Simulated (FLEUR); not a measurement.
**EuCd2Sb2: which magnetic order is lowest**

Aim: find out whether EuCd2Sb2 carries moments, and which collinear order costs least.

Method: PBE with U = 6 eV on Eu f; all-electron FLAPW, Dirac cores, scalar-relativistic bands, in FLEUR MaX-R8.1.

## Step 1: The starting structure

Symmetry: P-3m1, No. 164, trigonal system. Conventional cell: a = 4.744 Å, b = 4.744 Å, c = 7.705 Å, α = 90.00°, β = 90.00°, γ = 120.00°. Nearest to Eu lie 6 Sb at 3.33 Å. Nearest to Cd lie 4 Sb at 2.89 to 3.00 Å. Nearest to Sb lie 4 Cd at 2.89 to 3.00 Å and 3 Eu at 3.33 Å. Farther neighbours are not listed.

Coordinates:

```cif
data_structure
_symmetry_space_group_name_H-M 'P 1'
_symmetry_Int_Tables_number 1
_cell_length_a 4.7439
_cell_length_b 4.7439
_cell_length_c 7.7045
_cell_angle_alpha 90.000
_cell_angle_beta 90.000
_cell_angle_gamma 120.000
_cell_volume 150.16
loop_
_atom_site_label
_atom_site_type_symbol
_atom_site_fract_x
_atom_site_fract_y
_atom_site_fract_z
_atom_site_occupancy
Eu1 Eu 0.00000 0.00000 0.00000 1
Cd2 Cd 0.66667 0.33333 0.36530 1
Cd3 Cd 0.33333 0.66667 0.63470 1
Sb4 Sb 0.66667 0.33333 0.75441 1
Sb5 Sb 0.33333 0.66667 0.24559 1
```

The cell comes from a database of computed structures and need not be the stable phase.

## Step 2: Start 1: ferro +

The parallel start comes first: it shows whether parallel moments hold. The U counters the self-interaction that shrinks the moments of a localised shell.

The file n_mmp_mat seeds the f occupations with whole cubic orbitals by Hund's first rule, so that the U acts from the first pass. inpgen writes inp.xml from crystal.txt; cutoffs, mixing, functional, smearing and local orbitals are then set in the file. The k list default-1 (kpts.xml, not shown) is a Γ-centred 8×8×6 mesh; where the ranks do not divide the number of points, some are split in two of half the weight.

The input, inp.xml:

```
<?xml version="1.0" encoding="UTF-8" standalone="no"?>
<fleurInput fleurInputVersion="0.39">
   <comment>
      EuCd2Sb2
   </comment>
   <calculationSetup>
      <cutoffs Kmax="3.6" Gmax="10.8" GmaxXC="10.8" numbands="0"/>
      <scfLoop itmax="120" minDistance="0.0001" maxIterBroyd="15" imix="Anderson" alpha="0.05" precondParam="0.0" spinf="2.0" sdNocoIR="T"/>
      <coreElectrons ctail="T" frcor="F" kcrel="0" coretail_lmax="0"/>
      <xcFunctional name="pbe" relativisticCorrections="F"/>
      <magnetism jspins="2"/>
      <soc l_soc="F" theta="0.0" phi="0.0" spav="F"/>
      <expertModes spex="0" secvar="F"/>
      <geometryOptimization l_f="F" forcealpha="1.0" forcemix="BFGS" epsdisp="0.00001" epsforce="0.00001"/>
      <ldaU l_linMix="F" mixParam="0.05" spinf="1.0"/>
   </calculationSetup>
   <cell>
      <bzIntegration valenceElectrons="83.0" mode="hist" fermiSmearingEnergy="0.0055124">
         <kPointListSelection listName="default-1"/>
         <xi:include xmlns:xi="http://www.w3.org/2001/XInclude" href="kpts.xml"> </xi:include>
      </bzIntegration>
      <xi:include xmlns:xi="http://www.w3.org/2001/XInclude" href="sym.xml"> </xi:include>
      <bulkLattice scale="1.0">
         <bravaisMatrix>
            <row-1>    8.9647125514535517     0.0000000000000000     0.0000000000000000</row-1>
            <row-2>   -4.4823562757362243     7.7636688071721407     0.0000000000000000</row-2>
            <row-3>    0.0000000000000000     0.0000000000000000    14.5594292633043825</row-3>
         </bravaisMatrix>
      </bulkLattice>
   </cell>
   <atomSpecies>
      <species name="Europium (7.001" element="Eu" atomicNumber="63">
         <mtSphere radius="2.8" gridPoints="925" logIncrement="0.014"/>
         <atomicCutoffs lmax="10" lnonsphr="8"/>
         <electronConfig flipSpins="F">
            <coreConfig>(1s1/2) (2s1/2) (2p1/2) (2p3/2) (3s1/2) (3p1/2) (3p3/2) (4s1/2) (3d3/2) (3d5/2) (4p1/2) (4p3/2) (4d3/2) (4d5/2)</coreConfig>
            <valenceConfig>(5s1/2) (5p1/2) (5p3/2) (6s1/2) (4f5/2) (4f7/2)</valenceConfig>
            <stateOccupation state="(4f5/2)" spinUp="3.0" spinDown="0.0"/>
            <stateOccupation state="(4f7/2)" spinUp="4.0" spinDown="0.0"/>
         </electronConfig>
         <energyParameters s="6" p="6" d="5" f="4"/>
         <ldaU l="3" U="6.0" J="0.0" l_amf="F"/>
         <lo type="SCLO" l="0" n="5" eDeriv="0"/>
         <lo type="SCLO" l="1" n="5" eDeriv="0"/>
      </species>
      <species name="Cadmium (Cd)" element="Cd" atomicNumber="48">
         <mtSphere radius="2.66" gridPoints="879" logIncrement="0.015"/>
         <atomicCutoffs lmax="10" lnonsphr="8"/>
         <electronConfig flipSpins="F">
            <coreConfig>(1s1/2) (2s1/2) (2p1/2) (2p3/2) (3s1/2) (3p1/2) (3p3/2) (4s1/2) (3d3/2) (3d5/2)</coreConfig>
            <valenceConfig>(4p1/2) (4p3/2) (5s1/2) (4d3/2) (4d5/2)</valenceConfig>
         </electronConfig>
         <energyParameters s="5" p="5" d="4" f="4"/>
         <lo type="SCLO" l="1" n="4" eDeriv="0"/>
      </species>
      <species name="Antimony (Sb)" element="Sb" atomicNumber="51">
         <mtSphere radius="2.66" gridPoints="879" logIncrement="0.015"/>
         <atomicCutoffs lmax="10" lnonsphr="8"/>
         <electronConfig flipSpins="F">
            <coreConfig>(1s1/2) (2s1/2) (2p1/2) (2p3/2) (3s1/2) (3p1/2) (3p3/2) (4s1/2) (3d3/2) (3d5/2) (4p1/2) (4p3/2)</coreConfig>
            <valenceConfig>(5s1/2) (4d3/2) (4d5/2) (5p1/2) (5p3/2)</valenceConfig>
            <stateOccupation state="(5p1/2)" spinUp="0.500000" spinDown="0.500000"/>
            <stateOccupation state="(5p3/2)" spinUp="1.000000" spinDown="1.000000"/>
         </electronConfig>
         <energyParameters s="5" p="5" d="5" f="4"/>
         <lo type="SCLO" l="2" n="4" eDeriv="0"/>
      </species>
   </atomSpecies>
   <atomGroups>
      <atomGroup species="Europium (7.001">
         <relPos label="                   1">.0000000000 .0000000000 .0000000000</relPos>
         <force calculate="T" relaxXYZ="TTT"/>
      </atomGroup>
      <atomGroup species="Cadmium (Cd)">
         <relPos label="                   2">-1.000/3.000 1.000/3.000 .3653041900</relPos>
         <relPos label="                   3">1.000/3.000 -1.000/3.000 -.3653041900</relPos>
         <force calculate="T" relaxXYZ="TTT"/>
      </atomGroup>
      <atomGroup species="Antimony (Sb)">
         <relPos label="                   4">-1.000/3.000 1.000/3.000 -.2455879100</relPos>
         <relPos label="                   5">1.000/3.000 -1.000/3.000 .2455879100</relPos>
         <force calculate="T" relaxXYZ="TTT"/>
      </atomGroup>
   </atomGroups>
   <output dos="F" band="F" slice="F">
      <bandDOS minEnergy="-.5*Htr" maxEnergy="0.5*Htr" sigma="0.015" storeEVData="T"/>
      <plotting iplot="0" polar="F">
         <plot TwoD="T" vec1="  1.0  0.0  0.0" vec2="  0.0  1.0  0.0" vec3="  0.0  0.0  1.0" zero="  0.0  0.0  0.0" file="plot"/>
      </plotting>
      <moessbauerParams electricFieldGradient="F" isomerShift="F" coreHyperfine="F" valenceHyperfine="F"/>
   </output>
</fleurInput>
```

The input, crystal.txt:

```
EuCd2Sb2
&input film=F cartesian=F /
4.74392158459  0.00000000000  0.00000000000
-2.37196079230  4.10835660581  0.00000000000
0.00000000000  0.00000000000  7.70451817000
1.8897261246
1.0 1.0 1.0

5
63 0.00000000000  0.00000000000  0.00000000000 : 7.001
48 0.66666666667  0.33333333333  0.36530419000
48 0.33333333333  0.66666666667  0.63469581000
51 0.66666666667  0.33333333333  0.75441209000
51 0.33333333333  0.66666666667  0.24558791000

&kpt div1=8 div2=8 div3=6 gamma=T /
```

Run with:

```sh
> OMP_NUM_THREADS=1 inpgen -f crystal.txt > inpgen.log  # inp.xml is then edited as shown
> OMP_NUM_THREADS=1 mpirun -n 4 fleur_MPI > fleur.log
```

The log of the run:

```text
Welcome to FLEUR        (www.flapw.de)
      MaX-Release 8.1          (www.max-centre.eu)

 ========== k-point set info ==========
 Selected k-point list: default-1
 k-point list type: mesh
 0 x 0 x 0
 Number of k points: 52

 ------------Calculation Setup---------------------------
 Number of MPI-tasks      :            4
 Number of PE/node        :            4
 Number of OMP-threads    :            1
 k-points in parallel     :            4
 pe's per k-point         :            1
 No of k-point loops      :           13
 Eigenvalue solver        :       lapack
 Number of basis functions:          858
 Approximate size of matrices (H+S) per k-point:         0.011 GB
 --------------------------------------------------------
 Iteration:     1   Distance:       5.08827079 me/bohr^3
 Iteration:     2   Distance:       4.54426598 me/bohr^3
 Iteration:     3   Distance:       2.53902242 me/bohr^3
 Iteration:     4   Distance:       1.17500961 me/bohr^3
 Iteration:     5   Distance:       0.95155665 me/bohr^3
 Iteration:     6   Distance:       0.47102796 me/bohr^3
 Iteration:     7   Distance:       0.22083747 me/bohr^3
 Iteration:     8   Distance:       0.14427150 me/bohr^3
 Iteration:     9   Distance:       0.04038115 me/bohr^3
 Iteration:    10   Distance:       0.03308687 me/bohr^3
 Iteration:    11   Distance:       0.01056831 me/bohr^3
 Iteration:    12   Distance:       0.00335171 me/bohr^3
 Iteration:    13   Distance:       0.00324708 me/bohr^3
 Iteration:    14   Distance:       0.00086276 me/bohr^3
 Iteration:    15   Distance:       0.00026264 me/bohr^3
 Iteration:    16   Distance:       0.00023421 me/bohr^3
 Iteration:    17   Distance:       0.00017309 me/bohr^3
 Iteration:    18   Distance:       0.00007561 me/bohr^3

 ********************************************************************
 Run finished successfully
 Stop message:
   all done
 ********************************************************************

--- out.xml (last complete iteration) ---
<iteration numberForCurrentRun="   18" overallNumber="   18">
         [... left out ...]
         <bandgap value="0.0059935064" units="eV"/>
         <sumValenceSingleParticleEnergies value="-46.7287203261" units="Htr"/>
         <FermiEnergy value="0.2316212444" units="Htr"/>
         <valenceDensity>
            <mtCharges spin="1">
               <mtCharge atomType="1" total="11.0415177" s="1.0412487" p="2.9226925" d="0.1846462" f="6.8918701"/>
               <mtCharge atomType="2" total="8.3692566" s="0.3001938" p="3.2116015" d="4.8488302" f="0.0070338"/>
               <mtCharge atomType="3" total="6.6367036" s="0.6875373" p="0.9449131" d="4.9970890" f="0.0054118"/>
            </mtCharges>
            <mtCharges spin="2">
               <mtCharge atomType="1" total="4.0746241" s="1.0316925" p="2.8928350" d="0.1381476" f="0.0108823"/>
               <mtCharge atomType="2" total="8.3786138" s="0.3030232" p="3.2173204" d="4.8494654" f="0.0071771"/>
               <mtCharge atomType="3" total="6.6619148" s="0.6914340" p="0.9682688" d="4.9955502" f="0.0050269"/>
            </mtCharges>
            <spinDependentCharge spin="1" total="44.9997788" interstitial="3.9463406" mtSpheres="41.0534382"/>
            <spinDependentCharge spin="2" total="38.0002212" interstitial="3.8445399" mtSpheres="34.1556813"/>
            <totalCharge value="82.9999999999"/>
         </valenceDensity>
         [... left out ...]
         <allElectronCharges>
            <spinDependentCharge spin="1" total="133.9997788" interstitial="3.9470882" mtSpheres="130.0526906"/>
            <spinDependentCharge spin="2" total="127.0002212" interstitial="3.8452904" mtSpheres="123.1549307"/>
            <totalCharge value="260.9999999416"/>
         </allElectronCharges>
         <magneticMomentsInMTSpheres units="muBohr">
            <globalMagMoment atomType="1" vec="0.00000   0.00000   6.96690"/>
            <localMagMoment atomType="1" vec="0.00000   0.00000   6.96690"/>
            <globalMagMoment atomType="2" vec="0.00000   0.00000  -0.00936"/>
            <localMagMoment atomType="2" vec="0.00000   0.00000  -0.00936"/>
            <globalMagMoment atomType="3" vec="0.00000   0.00000  -0.02521"/>
            <localMagMoment atomType="3" vec="0.00000   0.00000  -0.02521"/>
         </magneticMomentsInMTSpheres>
         <moessbauerParams unitsHFF="kG" unitsIS="e/bohr^3" unitsEFG="Htr/bohr^2">
         </moessbauerParams>
         <totalEnergy value="   -35011.8969886345" units="Htr">
            <sumOfEigenvalues value="   -21248.3366617931">
               <coreElectrons value="-21201.6079414670"/>
               <valenceElectrons value="-46.7287203261"/>
            </sumOfEigenvalues>
            <densityCoulombPotentialIntegral value="-57298.5236163793"/>
            <densityEffectivePotentialIntegral value="-58466.6947335111"/>
            <chargeDenXCDenIntegral value="-894.8087372312"/>
            <FockExchangeEnergyValence value="0.0000000000"/>
            <FockExchangeEnergyCore value="0.0000000000"/>
            <atomTypeDependentContributions atomType="1">
               <electronNucleiInteractionDifferentMTs value="13303.8213602385"/>
               <MadelungTerm value="-26.3838864648"/>
            </atomTypeDependentContributions>
            <atomTypeDependentContributions atomType="2">
               <electronNucleiInteractionDifferentMTs value="13558.4041198769"/>
               <MadelungTerm value="-33.4516790042"/>
            </atomTypeDependentContributions>
            <atomTypeDependentContributions atomType="3">
               <electronNucleiInteractionDifferentMTs value="15722.0760459104"/>
               <MadelungTerm value="-42.7955047121"/>
            </atomTypeDependentContributions>
            <dftUCorrection value="-0.7480812755"/>
            <tkbTimesEntropy value="0.0009683419"/>
            <freeEnergy value="-35011.8979569763"/>
            <extrapolationTo0K value="-35011.8974728054"/>
         </totalEnergy>
         <ldaUDensityMatrix>
            <densityMatrixFor spin="1" atomType="1" uIndex="1" l="3" U="6.00000000" J="0.00000000">
               (+0.98468,+0.00000) (+0.00000,+0.00000) (+0.00000,+0.00000) (+0.00000,-0.00057) (+0.00000,+0.00000) (+0.00000,+0.00000) (-0.00075,+0.00000)
               (+0.00000,+0.00000) (+0.98429,+0.00000) (+0.00000,+0.00000) (+0.00000,+0.00000) (+0.00000,-0.00107) (+0.00000,+0.00000) (+0.00000,+0.00000)
               (+0.00000,+0.00000) (+0.00000,+0.00000) (+0.98430,+0.00000) (+0.00000,+0.00000) (+0.00000,+0.00000) (+0.00000,+0.00107) (+0.00000,+0.00000)
               (+0.00000,+0.00057) (+0.00000,+0.00000) (+0.00000,+0.00000) (+0.98533,+0.00000) (+0.00000,+0.00000) (+0.00000,+0.00000) (+0.00000,+0.00057)
               (+0.00000,+0.00000) (+0.00000,+0.00107) (+0.00000,+0.00000) (+0.00000,+0.00000) (+0.98430,+0.00000) (+0.00000,+0.00000) (+0.00000,+0.00000)
               (+0.00000,+0.00000) (+0.00000,+0.00000) (+0.00000,-0.00107) (+0.00000,+0.00000) (+0.00000,+0.00000) (+0.98429,+0.00000) (+0.00000,+0.00000)
               (-0.00075,+0.00000) (+0.00000,+0.00000) (+0.00000,+0.00000) (+0.00000,-0.00057) (+0.00000,+0.00000) (+0.00000,+0.00000) (+0.98468,+0.00000)
            </densityMatrixFor>
            <densityMatrixFor spin="2" atomType="1" uIndex="1" l="3" U="6.00000000" J="0.00000000">
               (+0.00122,+0.00000) (+0.00000,+0.00000) (+0.00000,+0.00000) (+0.00000,+0.00089) (+0.00000,+0.00000) (+0.00000,+0.00000) (+0.00037,+0.00000)
               (+0.00000,+0.00000) (+0.00253,+0.00000) (+0.00000,+0.00000) (+0.00000,+0.00000) (+0.00000,+0.00037) (+0.00000,+0.00000) (+0.00000,+0.00000)
               (+0.00000,+0.00000) (+0.00000,+0.00000) (+0.00109,+0.00000) (+0.00000,+0.00000) (+0.00000,+0.00000) (+0.00000,-0.00037) (+0.00000,+0.00000)
               (+0.00000,-0.00089) (+0.00000,+0.00000) (+0.00000,+0.00000) (+0.00122,+0.00000) (+0.00000,+0.00000) (+0.00000,+0.00000) (+0.00000,-0.00089)
               (+0.00000,+0.00000) (+0.00000,-0.00037) (+0.00000,+0.00000) (+0.00000,+0.00000) (+0.00109,+0.00000) (+0.00000,+0.00000) (+0.00000,+0.00000)
               (+0.00000,+0.00000) (+0.00000,+0.00000) (+0.00000,+0.00037) (+0.00000,+0.00000) (+0.00000,+0.00000) (+0.00253,+0.00000) (+0.00000,+0.00000)
               (+0.00037,+0.00000) (+0.00000,+0.00000) (+0.00000,+0.00000) (+0.00000,+0.00089) (+0.00000,+0.00000) (+0.00000,+0.00000) (+0.00122,+0.00000)
            </densityMatrixFor>
         </ldaUDensityMatrix>
         <ldaUDensityMatrixConvergence>
            <distance spin="1" distance="0.000001"/>
            <distance spin="2" distance="0.000000"/>
         </ldaUDensityMatrixConvergence>
         <densityConvergence units="me/bohr^3">
            <chargeDensity spin="1" distance="0.0000579274"/>
            <chargeDensity spin="2" distance="0.0000425592"/>
            <overallChargeDensity distance="0.0000679450"/>
            <spinDensity distance="0.0000756122"/>
         </densityConvergence>
      </iteration>
```

Elapsed: 2.4 min, on 4 MPI ranks of Arm Neoverse V2, shared host; peak memory 0.45 GiB.

Spin moment in the muffin-tin sphere by atom:

| atom | spin moment in the muffin-tin sphere (μB) |
| --- | --- |
| Eu1 | 6.97 |
| Cd2 | -0.01 |
| Cd3 | -0.01 |
| Sb4 | -0.03 |
| Sb5 | -0.03 |

Numbers from this step:

| Item | Value |
| --- | --- |
| free energy | -952722.2785 eV |
| program's band gap on this mesh (in a metal only a level spacing) | 0.005994 eV |
| magnetization | 7.000 μB |
| final state | ferromagnetic |

After 18 cycles the largest moment stands at 6.97 μB.

[end of part 1 of 3]

[Logs and program files are shortened in this print: banners, set-up blocks, solver, clock and traceback lines can be left out without a mark of their own.]

[Logs are printed without paths, hosts, clocks, repeated set-up lines and the standing remarks that a program may print on its own settings, such as how far it seeks lower states.]

[Hosts, paths, dates, database ids (printed as entryN), source tags and the programs' standing remarks are cut or masked in the printed files.]

[Where a cell is said to come from a database of computed structures, the database is the Materials Project.]
